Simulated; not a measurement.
# V_Se (−1) in a 54-atom cell of CdSe (F-43m)

One charge state (−1) of a vacancy in CdSe (F-43m), run in a cell of 54 host atoms with 1 Se taken out.

Main program and level: unnamed code; plane-wave PAW DFT, r2SCAN; relaxation and single points of a defect supercell at fixed charge in a uniform background.

## 1. Starting point

The cell holds 53 atoms: 27 Cd and 26 Se. Cell: a = 13.013 Å, b = 13.013 Å, c = 13.013 Å, α = 60.0°, β = 60.0°, γ = 60.0°. It derives from CdSe (space group F-43m). Nearest the centre at fractional (0.417, 0.417, 0.417): Cd32 at 2.66 Å, Cd28 at 2.66 Å, Cd27 at 2.66 Å, Cd44 at 2.66 Å, Se24 at 4.34 Å, Se16 at 4.34 Å, Se10 at 4.34 Å, Se12 at 4.34 Å. The cell carries charge −1.

Structure file:

```xyz
53
Lattice="0.0000 9.2014 9.2014 9.2014 0.0000 9.2014 9.2014 9.2014 0.0000" Properties=species:S:1:pos:R:3 pbc="T T T"
Cd    0.0000    0.0000    0.0000
Se    1.5336    1.5336    1.5336
Cd    3.0671    3.0671    0.0000
Se    4.6007    4.6007    1.5336
Cd    6.1343    6.1343    0.0000
Se    7.6678    7.6678    1.5336
Cd    3.0671    0.0000    3.0671
Se    4.6007    1.5336    4.6007
Cd    6.1343    3.0671    3.0671
Se    7.6678    4.6007    4.6007
Cd    9.2014    6.1343    3.0671
Se   10.7350    7.6678    4.6007
Cd    6.1343    0.0000    6.1343
Se    7.6678    1.5336    7.6678
Cd    9.2014    3.0671    6.1343
Se   10.7350    4.6007    7.6678
Cd   12.2685    6.1343    6.1343
Se   13.8021    7.6678    7.6678
Cd    0.0000    3.0671    3.0671
Se    1.5336    4.6007    4.6007
Cd    3.0671    6.1343    3.0671
Se    4.6007    7.6678    4.6007
Cd    6.1343    9.2014    3.0671
Se    7.6678   10.7350    4.6007
Cd    3.0671    3.0671    6.1343
Se    4.6007    4.6007    7.6678
Cd    6.1343    6.1343    6.1343
Cd    9.2014    9.2014    6.1343
Se   10.7350   10.7350    7.6678
Cd    6.1343    3.0671    9.2014
Se    7.6678    4.6007   10.7350
Cd    9.2014    6.1343    9.2014
Se   10.7350    7.6678   10.7350
Cd   12.2685    9.2014    9.2014
Se   13.8021   10.7350   10.7350
Cd    0.0000    6.1343    6.1343
Se    1.5336    7.6678    7.6678
Cd    3.0671    9.2014    6.1343
Se    4.6007   10.7350    7.6678
Cd    6.1343   12.2685    6.1343
Se    7.6678   13.8021    7.6678
Cd    3.0671    6.1343    9.2014
Se    4.6007    7.6678   10.7350
Cd    6.1343    9.2014    9.2014
Se    7.6678   10.7350   10.7350
Cd    9.2014   12.2685    9.2014
Se   10.7350   13.8021   10.7350
Cd    6.1343    6.1343   12.2685
Se    7.6678    7.6678   13.8021
Cd    9.2014    9.2014   12.2685
Se   10.7350   10.7350   13.8021
Cd   12.2685   12.2685   12.2685
Se   13.8021   13.8021   13.8021
```

Known beforehand: the electronic dielectric constant, 8.43, and the static one, 12.20, computed on the host (DFPT, PBEsol, on the r2SCAN cell), and a cell off the functional's own equilibrium shifts the ionic part.

The cell's shortest repeat is 13.0 Å.

Spin is on, and the cell's moment is fixed at 1 μB.

## 2. Geometry, r2SCAN

Random displacements of about 0.05 Å break the site symmetry at the start, so that the relaxation can reach a distorted minimum if there is one. Forces are taken at one point at (¼, ¼, ¼). The cell holds 1 electron more than the neutral one, with a uniform background that keeps it neutral on the whole. The electron count is odd, so at least one spin is unpaired; this run locks the moment at 1 μB.

Input file qm1_M1.relax/input.yaml:

```yaml
crystal:
  lattice:
    - [0.0, 3.06713685, 3.06713685]
    - [3.06713685, 0.0, 3.06713685]
    - [3.06713685, 3.06713685, 0.0]
  atoms:
    - { symbol: Cd, position: [0.0, 0.0, 0.0] }
    - { symbol: Se, position: [0.25, 0.25, 0.25] }
  supercell: [3, 3, 3]
  defects: [{ vacancy: 27 }]
total_charge: -1
basis:
  ecutwfc: 500
  xc_grid: 2
hamiltonian:
  xc: r2scan
  pseudopotentials: { kind: paw, paw: { folder: soft_1 } }
kpoints:
  mp_grid: { grid: [1, 1, 1], shift: [0.25, 0.25, 0.25] }
magnetization:
  spin_polarized: true
  initial_magnetization: 1
  spin_locking: { lock_magnetization: hard }
scf:
  occupations: { method: fixed }
  max_iter: 60
output:
  forces: true
  charged_corrections: { epsilon: 8.43, static_epsilon: 12.2 }
relax:
  f_tol: 0.02
  max_steps: 80
  random_displacement: { amplitude: 0.05, seed: 793 }
checkpoint:
  write: "../qm1_M1.relax.run"
  compress: false
  write_wavefunctions: true
  write_every: 100000
```

Launch:

```bash
$ dft run input.yaml --threads 32 --pin off --max-ram 56524MiB --backend cuda --events-out ev --progress --plain --runs-dir out --max-vram 78GiB
```

Numbers of over 12 decimals in the logs are rounded to 6 here.

The program printed:

```text
[... repeated set-up lines and file paths are left out, and long positions are rounded to six places ...]
Warning: This run holds its total moment fixed (magnetization.spin_locking.lock_magnetization: hard) and mixes its density by anderson or broyden (scf.mixing.algorithm, typed or taken by auto). [...]
Engine: dft, aarch64-unknown-linux-gnu
Pseudopotentials: kind: paw
Pseudopotential: Cd, paw, valence charge 20, recommended cutoff 500 eV (meta_gga), soft_1/Cd.paw
Pseudopotential: Se, paw, valence charge 16, recommended cutoff 500 eV (meta_gga), soft_1/Se.paw
Functional definition: r2SCAN
  parameter k0 = 0.174
  parameter k1 = 0.065
  parameter a1 = 4.9479
  exchange = r2scan_x(k0 = k0, k1 = k1, a1 = a1)
  correlation = r2scan_c
[...]
Crystal: 53 atoms, lattice volume = 1558.092 Å³
Basis set: ecut = 500 eV, 39597 PW (Γ), exchange–correlation on 192×192×192 points (8 copies of the dense FFT grid, shifted against one another)
Bands: 575, of which v1, the nominal top of the filled ones, is band 479 counted from 1 (478 counted from 0)
Symmetry: 1 space group operations
k-points: 1
Non-local potential: Cd, projectors of the file, l = 0: 3, l = 1: 2, l = 2: 2, l = 3: 1
Non-local potential: Se, projectors of the file, l = 0: 2, l = 1: 2, l = 2: 3, l = 3: 1
PAW form: soft (Blöchl's): semilocal exchange-correlation on the pseudo side does not see the compensation charge
PAW frozen core: Cd, regenerated for the run's functional (the file was generated under x = pbe(κ = 0.804, μ = 0.219515), c = pbe(β = 0.066725))
PAW frozen core: Se, regenerated for the run's functional (the file was generated under x = pbe(κ = 0.804, μ = 0.219515), c = pbe(β = 0.066725))
PAW one-centre angular grid: Cd, 590 points (default); XC on 160 Gauss nodes
PAW one-centre angular grid: Se, 590 points (default); XC on 160 Gauss nodes
Initial density: superposition of atomic densities (chi_scale 0.1, normalization cell, long waves kept (reshape's long-wave potential 0.23 eV rms))
Starting moments: Σ|m| = 1 μB on 53 of 53 sites
Initial wavefunctions: pseudopotential atomic-orbital guess
[...]
Functional: x = r2scan, c = r2scan; τ floored in thin density (d = 2e-4 eV/Å³)
SCF iter   1: F=—  HF=-365711.235928 eV  |F-HF|=—  |Δ(HF+E_count)|=         —  Δρ=2.47e-2 (↑2.47e-2 ↓2.45e-2)  dr2=3.63e1  dr2_τ=2.08e-2  dr2_m=2.76e-2  M=1.000 μB ∫|m|=1.013 μB  β_m=1.20  ethr=3.10e-3  ⟨swp⟩=5.0  Hψ=3188  notcnv=0  defer=186
preconditioner: auto → Resta (q_TF=auto, 2.515 Å⁻¹)  ε∞=3.5  [insulator: Δε(μ)=0.415 eV  Ē_g=13.067 eV  n_scr=410 (ndim 8)  ℏωp=20.6 eV  f_vac=0.185  ε∞_Penn≈3.5]
spin=Collinear: Resta preconditioning applied to the charge; magnetization (m = ρ↑ − ρ↓) channel mixes plain (no charge-response kernel on spin).
SCF iter   2: F=—  HF=-365704.373341 eV  |F-HF|=—  |Δ(HF+E_count)|=    6.86e0  Δρ=1.55e-2 (↑1.53e-2 ↓1.55e-2)  dr2=1.25e1  dr2_τ=1.04e-1  dr2_m=9.77e-4  M=1.000 μB ∫|m|=1.068 μB  β_m=1.20  ethr=3.10e-3  ⟨swp⟩=3.0  Hψ=1716  notcnv=0  defer=184  κ⁻¹=1.0e0(r=1)
[...]
SCF iter  12: F=-365701.489109 eV  HF=-365701.489112 eV  |F-HF|=3.19e-6  |Δ(HF+E_count)|=   3.49e-6  Δρ=6.30e-6 (↑6.30e-6 ↓6.02e-6)  dr2=1.68e-6  dr2_τ=1.46e-8  dr2_m=5.54e-8  M=1.000 μB ∫|m|=1.092 μB  ethr=5.80e-10  ⟨swp⟩=3.0  Hψ=2274  notcnv=0
SCF 1 converged in 12 iterations: F = -365701.489109 eV  dr2 = 1.68e-6
  greatest PAW one-centre occupation: 1.002 electrons in one spin orbital (limit 2), on the Cd atom at site 12 (counted from 0), in its partial waves of l = 0
relax step   1: F+E_penalty+E_count = -365701.48910876 eV  Δ(F+E_penalty+E_count) = +0.000e0 eV  max|allowed force component| = 5.577e-1 eV/Å  Δτ_max = 0.0000 Å  (12 SCF iters, dr2 threshold 1.00e-5 eV, accepted)
[... the SCF cycles and remarks between the steps are left out from here to the last step ...]
relax step   4: F+E_penalty+E_count = -365702.37844727 eV  Δ(F+E_penalty+E_count) = -5.397e-2 eV  max|allowed force component| = 4.918e-2 eV/Å  Δτ_max = 0.1816 Å  (11 SCF iters, dr2 threshold 5.31e-6 eV, accepted)
relax step   7: F+E_penalty+E_count = -365702.39410521 eV  Δ(F+E_penalty+E_count) = -6.847e-3 eV  max|allowed force component| = 5.124e-2 eV/Å  Δτ_max = 0.1970 Å  (13 SCF iters, accepted)
relax step  10: F+E_penalty+E_count = -365702.43385325 eV  Δ(F+E_penalty+E_count) = -1.275e-2 eV  max|allowed force component| = 9.179e-2 eV/Å  Δτ_max = 0.1933 Å  (8 SCF iters, dr2 threshold 7.03e-6 eV, accepted)
[...]
SCF 12 converged in 12 iterations: F = -365702.443291 eV  dr2 = 9.20e-9
[...]
relax step  13: F+E_penalty+E_count = -365702.44445659 eV  Δ(F+E_penalty+E_count) = -1.166e-3 eV  max|allowed force component| = 1.041e-2 eV/Å  Δτ_max = 0.0171 Å  (9 SCF iters, accepted)
[...]
--- Relaxed structure (13 steps of the walk, 12 accepted, 0 SCFs on fresh bases) ---
  F+E_penalty+E_count = -365702.44445659 eV   max|allowed force component| = 1.041e-2 eV/Å
  atoms:
    - { symbol: Cd, position: [-0.000820, -0.000119, -0.000790] }
    - { symbol: Se, position: [0.082378, 0.083043, 0.082414] }
    [... 9 atoms left out ...]
    - { symbol: Se, position: [0.099869, 0.414471, 0.741591] }
    [... 13 atoms left out ...]
    - { symbol: Se, position: [0.416842, 0.417491, 0.074798] }
    - { symbol: Cd, position: [0.314255, 0.315140, 0.314356] }
    - { symbol: Cd, position: [0.358620, 0.359119, 0.608745] }
    - { symbol: Se, position: [0.417537, 0.418103, 0.741176] }
    [... 1 atom left out ...]
    - { symbol: Se, position: [0.413885, 0.742213, 0.099682] }
    - { symbol: Cd, position: [0.358028, 0.610309, 0.358331] }
    - { symbol: Se, position: [0.417502, 0.741855, 0.417565] }
    [... 10 atoms left out ...]
    - { symbol: Cd, position: [0.608975, 0.358832, 0.358783] }
    - { symbol: Se, position: [0.741186, 0.418103, 0.417588] }
    [... 8 atoms left out ...]
```

Elapsed: 26 s, on 1 × NVIDIA GB200 with 32 threads of Arm Neoverse V2, shared host; peak memory 4.3 GiB.

Relaxation path:

```
step  energy less that of the first step (eV)  largest force component (eV/Å)
   1                                   0.0000                          0.5577
   2                                  -0.6306                          0.2524
   3                                  -0.8354                          0.1610
   4                                  -0.8893                          0.0492
   5                                  -0.8950                          0.0255
   6                                  -0.8981                          0.0236
   7                                  -0.9050                          0.0512
   8                                  -0.9159                          0.0707
   9                                  -0.9320                          0.0838
  10                                  -0.9447                          0.0918
  11                                  -0.9399                          0.1150
  12                                  -0.9542                          0.0330
  13                                  -0.9553                          0.0104
```

Relaxation step 11 was tried and not accepted.

The atoms that moved most (Å, from the sites as typed, ahead of the random displacement, the mean shift of all atoms taken out):

```
atom      dx      dy      dz  length
Cd28  -0.293  -0.292   0.473   0.629
Cd44   0.471  -0.288  -0.293   0.625
Cd32  -0.286   0.466  -0.288   0.618
Cd27  -0.340  -0.342  -0.340   0.590
Se43   0.135   0.084  -0.096   0.185
Se12  -0.095   0.083   0.135   0.185
Se24   0.082  -0.094   0.135   0.184
Se39   0.134  -0.093   0.081   0.182
```

The largest force component ends at 0.0104 eV/Å, within the tolerance of 0.02 eV/Å. The energy fell by 0.96 eV, counted from the randomly displaced start.

The atoms nearest to the centre after the run:

```
atom  distance (Å)
Cd28         2.046
Cd44         2.048
Cd32         2.062
Cd27         3.254
Se24         4.172
Se39         4.173
Se43         4.175
Se12         4.176
Se31         4.181
Se16         4.183
```

## 3. Single point

The relaxed structure is kept and the sampling changed to a 2×2×2 shifted mesh. This run also reports how far each state near the gap is spread, and the spin density at the nuclei.

The sampling is now a 2×2×2 shifted mesh.

Input file qm1_M1.point/input.yaml:

```yaml
crystal:
  checkpoint: "../qm1_M1.relax.run"
  host: checkpoint
total_charge: -1
basis:
  ecutwfc: 500
  xc_grid: 2
hamiltonian:
  xc: r2scan
  pseudopotentials: { kind: paw, paw: { folder: soft_1 } }
kpoints:
  mp_grid: { grid: [2, 2, 2], shift: [0.5, 0.5, 0.5] }
magnetization:
  spin_polarized: true
  initial_magnetization: 1
  spin_locking: { lock_magnetization: hard }
scf:
  occupations: { method: fermi_dirac, width: 0.01 }
  max_iter: 60
output:
  forces: true
  eigenvalues: true
  charged_corrections:
    epsilon: 8.43
    static_epsilon: 12.2
    defect_position: [0.416667, 0.416667, 0.416667]
  eigenstates: { localisation: true }
  populations: true
  efg: {}
checkpoint:
  read: "../qm1_M1.relax.run"
  write: "../qm1_M1.point.run"
  compress: false
  write_wavefunctions: false
  write_every: 100000
```

The program printed:

```text
[...]
crystal.checkpoint: the structure is that of <dir>, a `relax` run, at its step 13: its result, under r2scan at a charge of -1 e; 53 atoms read, 0 with a starting moment; crystal.structure_sha256 for t [...]
Cd: output.efg is read without spin–orbit coupling, which moves field gradients at and beside such atoms by some per cent and up to a factor of two; PAW files take it under magnetization.noncollinear  [...]
[...]
Crystal: 53 atoms, lattice volume = 1558.092 Å³
Basis set: ecut = 500 eV, 39597 PW (Γ), exchange–correlation on 192×192×192 points (8 copies of the dense FFT grid, shifted against one another)
[...]
k-points: 4 of 8 (time reversal used)
[...]
SCF iter   1: F=—  HF=-365704.058011 eV  |F-HF|=—  |Δ(HF+E_count)|=         —  Δρ=1.29e-3 (↑1.29e-3 ↓7.60e-4)  dr2=3.07e-1  dr2_τ=6.95e-4  dr2_m=4.80e-3  M=1.000 μB ∫|m|=1.082 μB  β_m=1.20  ethr=3.17e [...]
[...]
SCF 1 converged in 13 iterations: F = -365704.024019 eV  dr2 = 1.88e-8
[...]
SCF converged after 13 iterations
[...]
--- Löwdin populations: 53 sites ---
[...]
spilling = 0.005281 (of n_electrons = 957.000000)
[...]
```

Run time: 17 s. Hardware: 1 × NVIDIA GB200 with 32 threads; peak memory 5.1 GiB; 3.8 min of CPU time.

Under r2SCAN at a 2×2×2 shifted mesh the largest force component on this structure is 0.22 eV/Å, so it isn't at rest in these settings.

From eigenstates.tsv, first k-point; energies on the run's zero. The participation number counts the atoms that a state is spread over, of 53; bands count from 0.

```
spin  band  energy (eV)  occupation  participation  largest share on  share
down   472        6.012        1.00           21.4              Se31   0.08
down   473        6.071        1.00           30.1              Se31   0.07
down   474        6.072        1.00           30.2              Se16   0.06
down   475        6.327        1.00           16.5              Cd28   0.12
down   476        6.353        1.00           33.1              Se18   0.05
down   477        6.353        1.00           33.2              Se41   0.05
down   478        8.179        0.00           48.8              Cd27   0.04
down   479        9.002        0.00           25.0              Cd27   0.15
down   480        9.219        0.00           12.9              Cd32   0.21
down   481        9.225        0.00           13.1              Cd28   0.20
down   482        9.270        0.00           44.2              Cd27   0.06
  up   473        6.061        1.00           30.3              Se24   0.07
  up   474        6.061        1.00           30.3              Se16   0.06
  up   475        6.261        1.00           18.6              Cd28   0.11
  up   476        6.343        1.00           33.1              Se18   0.05
  up   477        6.344        1.00           33.1              Se41   0.05
  up   478        8.155        1.00           48.7              Cd27   0.04
  up   479        8.973        0.00           25.0              Cd27   0.15
  up   480        9.107        0.00           11.0              Cd32   0.22
  up   481        9.115        0.00           11.2              Cd28   0.22
  up   482        9.238        0.00           44.8              Cd27   0.06
  up   483        9.498        0.00           38.3              Cd52   0.08
```

The atoms' spheres hold 0.43 of the 1 μB, none over 0.04 μB.

Isotropic hyperfine couplings from the contact spin densities (Fermi contact term with core polarisation, no dipolar part), the largest:

```
atom  isotope  distance from the centre (Å)  contact spin density (e/Å³)  A (MHz)
Cd32    111Cd                          2.06                         9.41  -1328.2
Cd44    111Cd                          2.05                         9.34  -1318.1
Cd28    111Cd                          2.05                         9.27  -1307.4
 Cd3    111Cd                          6.67                         4.13   -583.0
 Cd7    111Cd                          6.67                         4.13   -582.8
Cd19    111Cd                          6.67                         4.12   -581.8
Cd27    111Cd                          3.25                         1.70   -239.9
Se16     77Se                          4.18                         1.80    228.2
Se39     77Se                          4.17                         1.79    227.6
Se31     77Se                          4.18                         1.79    227.4
```

From the caveats of place-levels on the r2SCAN run of this state at a 2×2×2 shifted mesh, each cut to its opening words:

- charge −1 (1 μB): how wide its charge is, is not read beside other atoms or cores, and a band state would take no correction
- charge −1 (1 μB): a band-filling correction moves a carrier to the host's band edge, which changes its energy by -0.859 eV
- charge −1 (1 μB): the host's ions (past the first shell or, of a walk that freed a part, those that it held) aren't shown at rest: they stand up to 0.191 Å off their sites, 3.72 [...]
- charge −1 (1 μB): its moments are held at its close (magnetization.spin_locking), by a field of 0.052 eV a Bohr magneton, and its energy and levels are of the state that this [...]
- charge −1 (1 μB): flagged: stability check not made

## 4. Outcome

```yaml
charge: −1
total_moment: 1.00 μB, locked in the input
energy_gained_in_the_first_finished_relaxation_of_this_state_as_set_up: 0.96 eV, from the randomly displaced start
largest_displacement_from_the_ideal_sites: 0.63 Å
atoms_nearest_to_the_centre: Cd 2.05, Cd 2.05, Cd 2.06, Cd 3.25, Se 4.17, Se 4.17, Se 4.17, Se 4.18, Se 4.18, Se 4.18 Å
states_at_the_filling_edge: highest filled above lowest empty
```

**Reading.** At charge −1 the cell relaxes by 0.96 eV from its start (a figure that depends in part on that start) in its first finished relaxation; after the last one (r2SCAN) atoms stand up to 0.63 Å from the ideal sites. place-levels (r2SCAN) holds charge −1 at 1 μB, and puts (0/−1) at 1.03 eV (with band filling) above the valence top, with a gap of 1.03 eV. The energy fell by 0.955 eV from the randomly displaced start; against the sites as typed, Cd28 ends farthest off, by 0.63 Å, once the mean shift is taken out. Against a neutral run at the same places, place-levels reads the difference in charge as wide (2.49 Å where it is widest against the cell, wide from 1.84 Å); the carrier so read can be that of either run. Under r2SCAN at a 2×2×2 shifted mesh, the highest filled level lies above the lowest empty one, over k-points or spin channels, under a smearing of 0.01 eV. Under r2SCAN at a 2×2×2 shifted mesh, the place-levels run that reads this state adds a band-filling term of -0.86 eV, which it does where it finds carriers beyond a band edge of the host. Under r2SCAN the spin or a carrier reads as spread out; as far as it is, those hyperfine couplings shrink as the cell grows and aren't those of a centre alone. Keep in mind: r2SCAN makes the gap too small and tends to spread out bound carriers; spin–orbit coupling, which can matter with heavy atoms, is left out; force components of up to 0.22 eV/Å remain in a run at the final settings.

[Logs are printed without paths, hosts, clocks, repeated set-up lines and the standing remarks that a program may print on its own settings, such as how far it seeks lower states.]

[Hosts, paths, dates, database ids (printed as entryN), source tags and the programs' standing remarks are cut or masked in the printed files.]

[A defect's name tells the site on which it was built; relaxed atoms can leave that site.]

[For some hosts the program warned that the k-mesh of the response run may be too coarse for force constants and the static dielectric constant; such warnings are not shown here.]
